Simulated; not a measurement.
# Quasi-harmonic thermodynamics of AlP (F-43m), part 3 of 3

How much does AlP expand with temperature?

Experimental results on record:
- heat capacity C_P per formula unit 42 J/mol/K and bulk modulus 86 GPa near room temperature (given in “High-Throughput Prediction of Finite-Temperature Properties using the Quasi-Harmonic Approximation”, 2016, arXiv:1603.06924)

DFT LDA, scalar-relativistic, plane waves, PAW (the session's first sound run).

So far, isothermal bulk modulus at 298 K (GPa): step 5 (phonons on strained cells, functional LDA, q-mesh 2×2×2) 86.6; step 6 (q-mesh 4×4×4) 86.9.

The database entry behind the starting cell differs from later determinations by our own check (0.1 to 0.3 % short, probably kX units), so it need not match the best structure at ambient conditions.

## (7) Relaxing at another setting

The functional, the potentials or the cutoff change, so the crystal is relaxed again at the new setting.

This step: DFT PBE, scalar-relativistic, plane waves, PAW.

Input file input.yaml:

```yaml
crystal:
  lattice:
    - [0.0, 2.7169780655, 2.7169780655]
    - [2.7169780655, 0.0, 2.7169780655]
    - [2.7169780655, 2.7169780655, 0.0]
  atoms:
    - { symbol: Al, position: [0.0, 0.0, 0.0] }
    - { symbol: P, position: [0.25, 0.25, 0.25] }
kpoints:
  mp_grid: { grid: [8, 8, 8] }
hamiltonian:
  xc: pbe
scf:
  occupations: { method: fixed }
output:
  forces: true
  stress: true
  eigenvalues: true
relax:
  adjacent_minimum: "off"
  f_tol: 0.001
  max_steps: 60
  cell: { stress_tol: 0.01 }
```

Total energies of two functionals don't compare.

On the command line:

```bash
> dft run input.yaml --threads 4 --pin off --max-ram 16384MiB --backend cpu --events-out ev --progress --plain --runs-dir out
```

Numbers of over 12 decimals in the logs are rounded to 6 here.

The program printed:

```text
[...]
Crystal: 2 atoms, lattice volume = 40.113 Å³
Basis set: ecut = 420 eV, 749 PW (Γ), exchange–correlation on 54×54×54 points (8 copies of the dense FFT grid, shifted against one another)
Bands: 8, of which v1, the nominal top of the filled ones, is band 4 counted from 1 (3 counted from 0)
Symmetry: 24 space group operations
[...]
k-points: 29 of 512 (time reversal used)
[...]
SCF iter   1: F=—  HF=-1294.425211 eV  |F-HF|=—  |Δ(HF+E_count)|=         —  Δρ=1.18e-3  dr2=8.95e-4  ethr=1.77e-3  ⟨swp⟩=5.2  Hψ=1695  notcnv=0  defer=51
[...]
SCF iter   6: F=-1294.425105 eV  HF=-1294.425105 eV  |F-HF|=4.18e-10  |Δ(HF+E_count)|=  2.76e-10  Δρ=1.21e-6  dr2=8.23e-10  ethr=7.12e-11  ⟨swp⟩=6.7  Hψ=1773  notcnv=0
SCF 1 converged in 6 iterations: F = -1294.425105 eV  dr2 = 8.23e-10
[...]
relax step   1: F+E_penalty+E_count = -1294.42510453 eV  Δ(F+E_penalty+E_count) = +0.000e0 eV  max|allowed force component| = 1.665e-16 eV/Å  Δτ_max = 0.0000 Å  P = +3.641 GPa  Ω = 40.113 Å³  (6 SCF iters, dr2 threshold 1.00e-7 eV, accepted)
Crystal: 2 atoms, lattice volume = 41.311 Å³
Basis set: ecut = 420 eV, 869 PW (Γ), exchange–correlation on 54×54×54 points (8 copies of the dense FFT grid, shifted against one another)
[...]
SCF iter   5: F=-1294.441675 eV  HF=-1294.441675 eV  |F-HF|=3.01e-9  |Δ(HF+E_count)|=   3.99e-7  Δρ=2.39e-6  dr2=2.79e-9  ethr=2.50e-9  ⟨swp⟩=9.4  Hψ=1747  notcnv=0
SCF 2 converged in 5 iterations: F = -1294.441675 eV  dr2 = 2.79e-9
[...]
relax step   2: F+E_penalty+E_count = -1294.44167494 eV  Δ(F+E_penalty+E_count) = -1.657e-2 eV  max|allowed force component| = 4.163e-17 eV/Å  Δτ_max = 0.0000 Å  P = +0.924 GPa  Ω = 41.311 Å³  energy of the carried Pulay correction = -2.427e-4 eV  (5 SCF iters, dr2 threshold 2.00e-7 eV, accepted)
Crystal: 2 atoms, lattice volume = 41.734 Å³
[...]
SCF iter   4: F=-1294.442874 eV  HF=-1294.442874 eV  |F-HF|=3.94e-8  |Δ(HF+E_count)|=   2.08e-7  Δρ=1.22e-5  dr2=4.47e-8  ethr=2.50e-9  ⟨swp⟩=8.7  Hψ=1701  notcnv=0
SCF 3 converged in 4 iterations: F = -1294.442874 eV  dr2 = 4.47e-8
relax step   3: F+E_penalty+E_count = -1294.44287355 eV  Δ(F+E_penalty+E_count) = -1.199e-3 eV  max|allowed force component| = 4.626e-18 eV/Å  Δτ_max = 0.0000 Å  P = +0.054 GPa  Ω = 41.734 Å³  energy of the carried Pulay correction = -3.268e-4 eV  (4 SCF iters, dr2 threshold 2.00e-7 eV, accepted)
[...]
relax step   4: F+E_penalty+E_count = -1294.44287293 eV  Δ(F+E_penalty+E_count) = +6.276e-7 eV  max|allowed force component| = 3.238e-17 eV/Å  Δτ_max = 0.0000 Å  P = +0.001 GPa  Ω = 41.761 Å³  energy of the carried Pulay correction = -3.321e-4 eV  (4 SCF iters, dr2 threshold 7.22e-9 eV, accepted)
[...]
relax step   5: F+E_penalty+E_count = -1294.44330286 eV  Δ(F+E_penalty+E_count) = -4.299e-4 eV  max|allowed force component| = 4.279e-17 eV/Å  Δτ_max = 0.0000 Å  P = +0.019 GPa  Ω = 41.761 Å³  stress off target by 1.89e-2 GPa  SCF on the basis re-selected at this cell (its energy is not comparable with the rows above)  (6 SCF iters)
[...]
relax step   6: F+E_penalty+E_count = -1294.44330165 eV  Δ(F+E_penalty+E_count) = +1.209e-6 eV  max|allowed force component| = 5.089e-17 eV/Å  Δτ_max = 0.0000 Å  P = -0.000 GPa  Ω = 41.770 Å³  energy of the carried Pulay correction = -1.772e-6 eV  (4 SCF iters, dr2 threshold 8.95e-10 eV, accepted)
[...]
SCF iter   6: F=-1294.443302 eV  HF=-1294.443302 eV  |F-HF|=2.27e-13  |Δ(HF+E_count)|=  4.55e-13  Δρ=9.00e-9  dr2=2.32e-14  ethr=1.00e-12  ⟨swp⟩=8.2  Hψ=1902  notcnv=0
SCF 7 converged in 6 iterations: F = -1294.443302 eV  dr2 = 2.32e-14
relax step   7: F+E_penalty+E_count = -1294.44330165 eV  Δ(F+E_penalty+E_count) = +6.821e-13 eV  max|allowed force component| = 3.238e-17 eV/Å  Δτ_max = 0.0000 Å  P = -0.000 GPa  Ω = 41.770 Å³  stress off target by 2.12e-5 GPa  SCF on the basis re-selected at this cell (its energy is not comparable with the rows above)  (6 SCF iters)
[...]
SCF converged after 6 iterations
Free energy (F): -1294.443302 eV
[...]
Internal energy: -1294.443302 eV  (E = F + TS)
E sigma→0 (E₀):  -1294.443302 eV
Fermi energy:    4.796184 eV
[...]
--- Stress (GPa, compression-positive) ---
       -0.000021      -0.000000      -0.000000
       -0.000000      -0.000021       0.000000
       -0.000000       0.000000      -0.000021
  P = ⅓ Tr σ = -0.0000 GPa (-0.000 kbar)
--- Band table (eV; the first three rows and the last of 29) ---
[...]
--- Relaxed structure (5 steps of the walk, 5 accepted, 2 SCFs on fresh bases) ---
[...]
cell:  # Å, volume = 41.7704 Å³
    - [0, 2.753887, 2.753887]
    - [2.753887, 0, 2.753887]
    - [2.753887, 2.753887, 0]
  atoms:
    - { symbol: Al, position: [0, 0, 0] }
    - { symbol: P, position: [0.25, 0.25, 0.25] }
```

The job ended after 2.4 s (4 threads of Arm Neoverse V2, shared host; peak memory 0.3 GiB; 8.1 s of CPU time).

The steps of the relaxation:

```csv
step,energy less that of the first step (eV),largest force component (eV/Å),pressure (GPa),volume (Å³)
1,0.0000,0.0000,3.64,40.11
2,-0.0166,0.0000,0.92,41.31
3,-0.0178,0.0000,0.05,41.73
4,-0.0178,0.0000,0.00,41.76
5*,-0.0182,0.0000,0.02,41.76
6,-0.0182,0.0000,0.00,41.77
7*,-0.0182,0.0000,0.00,41.77
```

Relaxation steps marked * repeat the geometry before them on a plane-wave basis chosen anew for their cell, so energy and pressure can jump there.

The run keeps the 24 symmetry operations that it works with, so distortions that break them were not tested.

```csv
"conventional cell, symmetrised",before,after,change
a (Å),5.434,5.508,+1.4 %
b (Å),5.434,5.508,+1.4 %
c (Å),5.434,5.508,+1.4 %
volume (Å³/atom),20.06,20.89,+4.1 %
```

Final coordinates:

```xyz
2
Lattice="0.0000 2.7539 2.7539 2.7539 0.0000 2.7539 2.7539 2.7539 0.0000" Properties=species:S:1:pos:R:3 pbc="T T T"
Al    0.0000    0.0000    0.0000
P     1.3769    1.3769    1.3769
```

Numbers from this step:

* pressure: -2.12e-5 GPa
* gap on the k-mesh: 1.632 eV
* volume per atom: 20.89 Å³

The residual pressure is -2.1e-5 GPa, small enough for phonons.

## (8) The quasi-harmonic study, q-mesh 4×4×4 (run 2)

Thermal expansion follows from how the free energy of the vibrations (and of the electrons in a metal) changes with strain, so the program makes strained cells, their phonons and a fit in one run.

input.yaml, the sections that differ from step 7:

```yaml
crystal:
  lattice:
    - [0.0, 2.7538867051, 2.7538867051]
    - [2.7538867051, 0.0, 2.7538867051]
    - [2.7538867051, 2.7538867051, 0.0]
  atoms:
    - { symbol: Al, position: [0.0, 0.0, 0.0] }
    - { symbol: P, position: [0.25, 0.25, 0.25] }
output:
  eigenvalues: true
phonons:
  method: dfpt
  qmesh: [4, 4, 4]
  temperatures: { t_max: 800.0, t_step: 50 }
  thermal_expansion: {}
# kpoints, hamiltonian, scf: as in step 7
# relax: removed
```

The program printed:

```text
[...]
Crystal: 2 atoms, lattice volume = 41.770 Å³
Basis set: ecut = 487.2 eV, 965 PW (Γ), exchange–correlation on 60×60×60 points (8 copies of the dense FFT grid, shifted against one another)
Bands: 8, of which v1, the nominal top of the filled ones, is band 4 counted from 1 (3 counted from 0)
Symmetry: 24 space group operations
[...]
800.00    3.91254    3.91254    3.91254    42.3507 |    5.60    5.60    5.60   16.81 |   14.97 |    49.003    48.570 |    75.15    75.82
[...]
vibrations' free energy: its fit passes through its cells
  the electrons' free energy at temperature is not in it: every band gap is over 0.83 eV
  free energies summed between the sampled wave vectors
[...]
band gaps on the cells' k-points are 1.574 to 1.690 eV
[key lines of the parts left out:]
SCF converged after 8 iterations
Free energy (F): -1294.443844 eV
Fermi energy:    4.796177 eV
P = ⅓ Tr σ = -0.0015 GPa (-0.015 kbar)
```

Wall time 2.7 min (4 threads); peak memory 0.83 GiB; 10 min of CPU time.

Strained cells of the study; zero-point energy where phonons were solved; the pressures are stresses at a fixed cutoff and can carry an offset from the finite basis. Expansion cells, by row:

```csv
cell,|a| (Å),|b| (Å),|c| (Å),V (Å³/atom),E - E_lowest (meV/atom),"pressure, compression positive (GPa)",gap (eV),zero-point energy (meV/atom)
1,3.895,3.895,3.895,20.89,0,-0.005,1.632,-
2,3.926,3.926,3.926,21.39,3.03,-1.885,1.676,-
3,3.864,3.864,3.864,20.39,3.128,2.072,1.586,-
4,3.895,3.895,3.895,20.89,0,-0.021,1.632,55.15
5,3.914,3.914,3.914,21.2,1.226,-1.219,1.66,54.32
6,3.904,3.904,3.904,21.04,0.276,-0.589,1.645,54.76
7,3.922,3.922,3.922,21.33,2.374,-1.677,1.671,53.99
8,3.856,3.856,3.856,20.27,4.863,2.611,1.574,-
9,3.875,3.875,3.875,20.58,1.185,1.255,1.604,-
10,3.936,3.936,3.936,21.56,5.268,-2.451,1.69,-
```

Changing the level of theory (LDA → PBE) takes the volume expansion at 298 K from 8.98 to 11.4 × 10⁻⁶/K and B_T from 86.9 to 79.7 GPa.

## (9) Comparing the runs

Times are for 4 threads of Arm Neoverse V2, shared host. The series side by side:

```csv
no.,functional,cutoff (eV),k-mesh,q-mesh,method,pressure (GPa),volume expansion coefficient at 298 K (1e-6/K),C_P at 298 K (J/mol-atom/K),isothermal bulk modulus at 298 K (GPa),time,memory (GiB)
1,lda,487.2,8×8×8,2×2×2,dfpt,0,6.045,20.51,86.59,40 s,0.53
2,lda,487.2,8×8×8,4×4×4,dfpt,0,8.983,20.57,86.86,2.7 min,0.80
3,pbe,487.2,8×8×8,4×4×4,dfpt,0,11.38,20.78,79.70,2.7 min,0.83
```

The runs together, line volume. Expansion coefficient, volume against temperature; values in 1e-6/K:

```csv
temperature (K),"lda, 487.2, 8×8×8, 2×2×2, dfpt, 0","lda, 487.2, 8×8×8, 4×4×4, dfpt, 0","pbe, 487.2, 8×8×8, 4×4×4, dfpt, 0"
0,0,0,0
50,-3.45,-1.9,-1.33
100,-4.31,-1.91,-0.45
150,-1.1,1.61,3.62
200,2.1,4.95,7.19
250,4.45,7.36,9.71
298,6.05,8.98,11.4
300,6.1,9.04,11.4
350,7.27,10.2,12.7
400,8.14,11.1,13.6
450,8.8,11.8,14.2
500,9.32,12.3,14.8
550,9.75,12.8,15.3
600,10.1,13.1,15.6
650,10.4,13.4,16.0
700,10.7,13.7,16.3
750,10.9,14,16.6
800,11.2,14.2,16.8
```

The runs together, line C_P. Table of heat capacity, C_P by temperature; values in J/mol-atom/K:

```csv
temperature (K),"lda, 487.2, 8×8×8, 2×2×2, dfpt, 0","lda, 487.2, 8×8×8, 4×4×4, dfpt, 0","pbe, 487.2, 8×8×8, 4×4×4, dfpt, 0"
0,0,0,0
50,3.26,2.93,2.83
100,8.53,8.46,8.58
150,13.3,13.3,13.6
200,16.7,16.8,17.1
250,19.0,19.1,19.3
298,20.5,20.6,20.8
300,20.6,20.6,20.8
350,21.6,21.6,21.8
400,22.3,22.4,22.5
450,22.8,22.9,23.0
500,23.2,23.3,23.4
550,23.5,23.6,23.7
600,23.8,23.8,23.9
650,23.9,24.0,24.1
700,24.1,24.2,24.3
750,24.2,24.3,24.4
800,24.3,24.4,24.5
```

## (10) Outcome

* settings of these figures: PBE, 487.2 eV, k 8×8×8, q 4×4×4
* volume expansion coefficient at 298 K: 11.38 1e-6/K
* C_P at 298 K: 20.78 J/mol-atom/K
* entropy at 298 K: 21.29 J/mol-atom/K
* isothermal bulk modulus at 298 K: 79.70 GPa
* Grüneisen parameter at 298 K: 0.5536
* volume at 298 K: 21.02 Å³/atom
* principal linear expansion coefficients at 298 K: 3.795, 3.795, 3.795 1e-6/K

**Reading.** Near room temperature AlP expands by 11.4 × 10⁻⁶/K in volume by PBE, with C_P = 20.8 J/(mol K) per mole of atoms and B_T = 79.7 GPa. At low temperature the volume shrinks on warming, because modes with negative Grüneisen parameters outweigh the rest; the coefficient turns positive near 110 K. C_P at room temperature is 83 % of the classical 3R an atom, so the stiffest modes are still partly frozen out. A measured bulk modulus near room temperature is 86 GPa (arXiv:1603.06924); the calculated 79.7 GPa differs by -7 %. The table does not say whether its value is isothermal or adiabatic. A measured heat capacity per formula unit near room temperature is 42 J/mol/K (arXiv:1603.06924); the calculated 41.6 J/mol/K differs by -1 %. The levels of theory differ by up to 2.4 × 10⁻⁶/K in the volume expansion at 298 K. The interpolation has no quadrupole term, so branches near the zone centre are less sure, since this crystal has sites that are not centres of inversion.

[Logs are printed without paths, hosts, clocks, repeated set-up lines and the standing remarks that a program may print on its own settings, such as how far it seeks lower states.]

[Hosts, paths, dates, database ids (printed as entryN), source tags and the programs' standing remarks are cut or masked in the printed files.]

[A step with changed settings may run another functional than the one named; its input shows which.]

[Pressures of single members of a volume series are the stress at the run's cutoff; with an incomplete basis they can lie off −dE/dV of the same runs, and they are not shown converged.]
